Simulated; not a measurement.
# MoP (P-6m2): phonon-mediated transition temperature, part 2 of 2

Each step names its level of theory.

So far, coupling constant λ: step 2 (resistivity: the database cell, unrelaxed, PBE) 0.264; step 3 (coupling and resistivity: PseudoDojo files, PBE PseudoDojo norm-conserving) 0.266. Also log mean phonon energy ħω_log (meV): step 2 28.3; step 3 27.9.

## Step 4: Coupling and resistivity: finite displacements

Finite displacements in a supercell are the other road to force constants and couplings; here with the base functional.

This step: DFT PBE, scalar-relativistic, plane waves, PAW; PAW set soft_1.

Input file input.yaml:

```yaml
crystal:
  lattice:
    - [3.2412405761, 0.0, 0.0]
    - [-1.620620288, 2.8069966787, 0.0]
    - [0.0, 0.0, 3.1943006622]
  atoms:
    - { symbol: Mo, position: [0.0, 0.0, 0.0] }
    - { symbol: P, position: [0.3333333333, 0.6666666667, 0.5] }
kpoints:
  mp_grid: { grid: [12, 12, 12] }
hamiltonian:
  xc: pbe
  pseudopotentials: { kind: paw, paw: { folder: soft_1 } }
scf:
  occupations: { method: methfessel_paxton, width: 0.2 }
output:
  eigenvalues: true
phonons:
  method: fd
  supercell: [6, 6, 4]
  temperatures: { t_max: 1000, t_step: 50 }
  qpath:
    path:
      - [[0.0, 0.0, 0.0], [0.5, 0.0, 0.0], [0.33333333, 0.33333333, 0.0], [0.0, 0.0, 0.0], [0.0, 0.0, 0.5], [0.5, 0.0, 0.5], [0.33333333, 0.33333333, 0.5], [0.0, 0.0, 0.5]]
      - [[0.5, 0.0, 0.5], [0.5, 0.0, 0.0]]
    npoints: 6
  electrical_resistivity:
    mesh: [24, 24, 16]
    temperatures: [20.0, 50.0, 80.0, 100.0, 150.0, 200.0, 273.0, 300.0, 400.0, 500.0, 600.0, 800.0]
  superconductivity: { mesh: [24, 24, 16], eliashberg_equations: false }
```

Started as:

```
$ dft run input.yaml --threads 16 --pin off --max-ram 92160MiB --backend cuda --events-out ev --progress --plain --runs-dir out --max-vram 78GiB
```

Numbers of over 12 decimals in the logs are rounded to 6 here.

Output:

```text
[...]
Crystal: 288 atoms, lattice volume = 4184.961 Å³
Basis set: ecut = 420 eV, 81847 PW (Γ), exchange–correlation on 270×270×180 points (8 copies of the dense FFT grid, shifted against one another)
Bands: 2016, of which v1, the nominal top of the filled ones, is band 1368 counted from 1 (1367 counted from 0)
Symmetry: 1728 space group operations
k-points: 4 of 12
[...]
SCF iter   1: F=—  HF=-822686.193201 eV  |F-HF|=—  |Δ(HF+E_count)|=         —  Δρ=9.26e-9  dr2=3.82e-12  ethr=1.00e-12  ⟨swp⟩=3.0  Hψ=18917  notcnv=0
[...]
SCF iter   2: F=-822686.193201 eV  HF=-822686.193201 eV  |F-HF|=3.49e-10  |Δ(HF+E_count)|=  1.16e-10  S|Δr|=    0.00e0  Δρ=5.42e-9  dr2=1.32e-12  ethr=1.00e-12  ⟨swp⟩=2.0  Hψ=9644  notcnv=0
SCF 1 converged in 2 iterations: F = -822686.193201 eV  dr2 = 1.32e-12
[...]
Symmetry: 1 space group operations
k-points: 8 of 12 (time reversal used)
[...]
SCF 2 converged in 8 iterations: F = -822686.193143 eV  dr2 = 2.90e-12
[...]
SCF 3 converged in 8 iterations: F = -822686.193156 eV  dr2 = 6.63e-13
[...]
eigensolver tolerance schedule: the retry pair's looser diagonalisation over-reported the residual by 27802.61 of it (diagonalisation noise at 0.20 of the residual, at the tolerance the schedule requests for it); recorded, not acted on — ethr = c·dr2/N_el stays at c = 1.0e-1
[...]
SCF 4 converged in 5 iterations: F = -822686.193156 eV  dr2 = 9.82e-13
[...]
the harmonic batch is taken at displacements of 0.00125 Å and a dr2 threshold of 1.6e-11 eV from here on, in place of 0.0025 Å and 6.3e-11 eV, a step that its levels, its solves or its constants may not bear out (scf.occupations.method, Limitations)
[...]
SCF 5 converged in 2 iterations: F = -822686.193201 eV  dr2 = 1.01e-12
[...]
SCF 6 converged in 8 iterations: F = -822686.193186 eV  dr2 = 1.21e-12
[...]
SCF 7 converged in 7 iterations: F = -822686.193190 eV  dr2 = 4.36e-12
[...]
SCF 8 converged in 7 iterations: F = -822686.193190 eV  dr2 = 4.43e-12
[...]
Crystal: 2 atoms, lattice volume = 29.062 Å³
Basis set: ecut = 420 eV, 575 PW (Γ), exchange–correlation on 48×48×48 points (8 copies of the dense FFT grid, shifted against one another)
Bands: 14, of which v1, the nominal top of the filled ones, is band 10 counted from 1 (9 counted from 0)
[...]
SCF iter   1: F=—  HF=-5714.072863 eV  |F-HF|=—  |Δ(HF+E_count)|=         —  Δρ=9.53e-2  dr2=3.87e0  ethr=3.10e-3  ⟨swp⟩=5.1  Hψ=11114  notcnv=0
[...]
SCF 9 converged in 9 iterations: F = -5713.098564 eV  dr2 = 1.10e-12
[...]
SCF converged after 2 iterations
[...]
vibrations of 144 cells: unjudged by the run; compare a larger repeat
[...]
--- Superconductivity: potentials and phonons of a 6×6×4 supercell ---
[...]
mesh         λ    ħω_log (meV)  μ* declared at (meV)
       24×24×16    0.2663          27.884               32.795
        12×12×8    0.2553          27.684               32.429
          6×6×4    0.2039          28.586               33.401
  λ by the species' shares of the modes' patterns: Mo 0.1653, P 0.1010
[...]
0.08      0.134         0.135             -             -             -             -              -
      0.10      0.041         0.041             -             -             -             -              -
      0.12      0.008         0.008             -             -             -             -              -
      0.13      0.003         0.003             -             -             -             -              -
      0.14      0.001         0.001             -             -             -             -              -
      0.16      0.000         0.000             -             -             -             -              -
      0.20      0.000         0.000             -             -             -             -              -
[...]
vibrations of 144 cells: unjudged by the run; compare a larger repeat
[...]
```

It took 5.9 min on 1 × NVIDIA GB200 with 16 threads of Arm Neoverse V2, shared host; peak memory 13 GiB.

Numbers from this step:

```yaml
volume_per_atom: 14.53 Å³/atom
highest_frequency_solved_or_plainly_interpolated: 436.7 cm⁻¹
resistivity_at_300_k: 11.3 μΩ cm, mean of the axes
coupling_constant_lambda: 0.2663
density_of_states_at_the_fermi_level: 0.4005 states/eV a spin and cell
log_mean_phonon_energy_omega_log: 27.88 meV
transport_coupling_constant_lambda_tr: 0.3072, 0.3072, 0.327 (xx, yy, zz)
drude_plasma_energy: 5.08, 5.08, 5.922 eV (xx, yy, zz)
resistivity_times_mean_free_path: 12.73, 12.73, 9.142 × 10⁻¹⁶ Ω m² (xx, yy, zz)
second_moment_phonon_energy_omega: 32.80 meV
coupling_lambda_by_branch: 0.0894, 0.0556, 0.0356, 0.0265, 0.0216, 0.0377 (branches by rank of frequency)
```

An empty cell: under 1 mK by a formula, or no transition down to the floor of the Eliashberg search. Transition temperatures:

| μ* | McMillan Tc (K) | Allen–Dynes Tc (K) |
| --- | --- | --- |
| 0.08 | 0.134 | 0.135 |
| 0.1 | 0.041 | 0.0413 |
| 0.12 | 0.00812 | 0.00818 |
| 0.13 | 0.00282 | 0.00284 |
| 0.14 | - | - |
| 0.16 | - | - |
| 0.2 | - | - |

The Eliashberg function α²F has structure finer than the step of the table below, so its rows give means over 2 meV, whole bins alone (the curve runs from 0.21 to 53.5 meV). Peaks (meV: height): α²F 21.6: 0.404, 26.6: 0.182, 30.8: 0.0923, 46.4: 0.328, 49.3: 0.309; α²F tr 21.6: 0.584, 27.5: 0.246, 30.8: 0.110, 46.4: 0.451, 49.3: 0.359.

Eliashberg function α²F against phonon energy; means over each step:

| phonon energy (meV) | α²F | α²F tr |
| --- | --- | --- |
| 2 | 3.1e-5 | 0 |
| 4 | 4.0e-4 | 4.5e-5 |
| 6 | 9.9e-4 | 3.4e-4 |
| 8 | 0.00209 | 0.00128 |
| 10 | 0.00415 | 0.00328 |
| 12 | 0.00839 | 0.00778 |
| 14 | 0.0164 | 0.0160 |
| 16 | 0.0352 | 0.0361 |
| 18 | 0.0628 | 0.0705 |
| 20 | 0.129 | 0.170 |
| 22 | 0.243 | 0.338 |
| 24 | 0.165 | 0.206 |
| 26 | 0.130 | 0.171 |
| 28 | 0.119 | 0.164 |
| 30 | 0.0588 | 0.0714 |
| 32 | 0.0332 | 0.0413 |
| 34 | 5.2e-4 | 3.4e-4 |
| 36 | 1.0e-4 | 5.4e-5 |
| 38 | 0.00279 | 0.00194 |
| 40 | 0.0177 | 0.0141 |
| 42 | 0.0779 | 0.0802 |
| 44 | 0.153 | 0.152 |
| 46 | 0.220 | 0.269 |
| 48 | 0.138 | 0.152 |
| 50 | 0.233 | 0.236 |
| 52 | 0.159 | 0.0909 |

The Eliashberg function α²F has structure finer than the step of the table below, so its rows give means over 2 meV, whole bins alone (the curve runs from 0.21 to 53.5 meV). Peaks (meV: height): α²F 21.6: 0.404, 26.6: 0.182, 30.8: 0.0923, 46.4: 0.328, 49.3: 0.309; Mo 21.6: 0.340, 26.6: 0.176, 30.8: 0.0831, 46.4: 0.0739; P 21.6: 0.0648, 46.4: 0.255, 49.3: 0.273.

Table of Eliashberg function α²F by phonon energy; means over each step:

| phonon energy (meV) | α²F | Mo | P |
| --- | --- | --- | --- |
| 2 | 3.1e-5 | 2.4e-5 | 0 |
| 4 | 4.0e-4 | 2.7e-4 | 8.7e-5 |
| 6 | 9.9e-4 | 7.2e-4 | 2.3e-4 |
| 8 | 0.00209 | 0.00154 | 5.0e-4 |
| 10 | 0.00415 | 0.00309 | 0.00102 |
| 12 | 0.00839 | 0.00624 | 0.00215 |
| 14 | 0.0164 | 0.0122 | 0.00421 |
| 16 | 0.0352 | 0.0263 | 0.00893 |
| 18 | 0.0628 | 0.0477 | 0.0151 |
| 20 | 0.129 | 0.103 | 0.0268 |
| 22 | 0.243 | 0.203 | 0.0403 |
| 24 | 0.165 | 0.144 | 0.0207 |
| 26 | 0.130 | 0.123 | 0.00767 |
| 28 | 0.119 | 0.117 | 0.00241 |
| 30 | 0.0588 | 0.0529 | 0.00585 |
| 32 | 0.0332 | 0.0303 | 0.00285 |
| 34 | 5.2e-4 | 4.6e-4 | 3.5e-5 |
| 36 | 1.0e-4 | 0 | 1.0e-4 |
| 38 | 0.00279 | 1.7e-4 | 0.00264 |
| 40 | 0.0177 | 0.00130 | 0.0164 |
| 42 | 0.0779 | 0.00688 | 0.0710 |
| 44 | 0.153 | 0.0225 | 0.130 |
| 46 | 0.220 | 0.0467 | 0.173 |
| 48 | 0.138 | 0.0231 | 0.115 |
| 50 | 0.233 | 0.0261 | 0.207 |
| 52 | 0.159 | 0.0121 | 0.147 |

## Step 5: Outcome

```yaml
meshes: supercell 6×6×4, k 12×12×12, scattering 24×24×16
coupling_constant_lambda: 0.266
log_mean_phonon_energy_omega_log: 27.9 meV
allen_dynes_tc_at_mu_star_0p1: 0.0413 K
allen_dynes_tc_at_mu_star_0p13: 0.00284 K
```

In the last run (PBE, finite displacements, supercell 6×6×4, k 12×12×12, scattering 24×24×16), with λ = 0.27 and ħω_log = 27.9 meV, Tc at μ* = 0.13 is 0.0028 K by McMillan's formula and 0.0028 K by Allen and Dynes's. In that run Allen and Dynes's formula gives no transition above 0.05 K at μ* = 0.10 or more. By the run's own test λ is not converged in the fine mesh: it moves by 4 % between the two finest. The run's transport test calls it not converged in the mesh; ρ(300 K) moves by 25 % in the component that moves most. Over the runs, λ takes the values 0.264, 0.266 and 0.266, in the order shown. μ* is a typed number, phonons are harmonic, and spin fluctuations are left out; at μ* = 0.13 McMillan's formula turns 1 % in λ into about 22 % in Tc.

[Logs are printed without paths, hosts, clocks, repeated set-up lines and the standing remarks that a program may print on its own settings, such as how far it seeks lower states.]

[Hosts, paths, dates, database ids (printed as entryN), source tags and the programs' standing remarks are cut or masked in the printed files.]
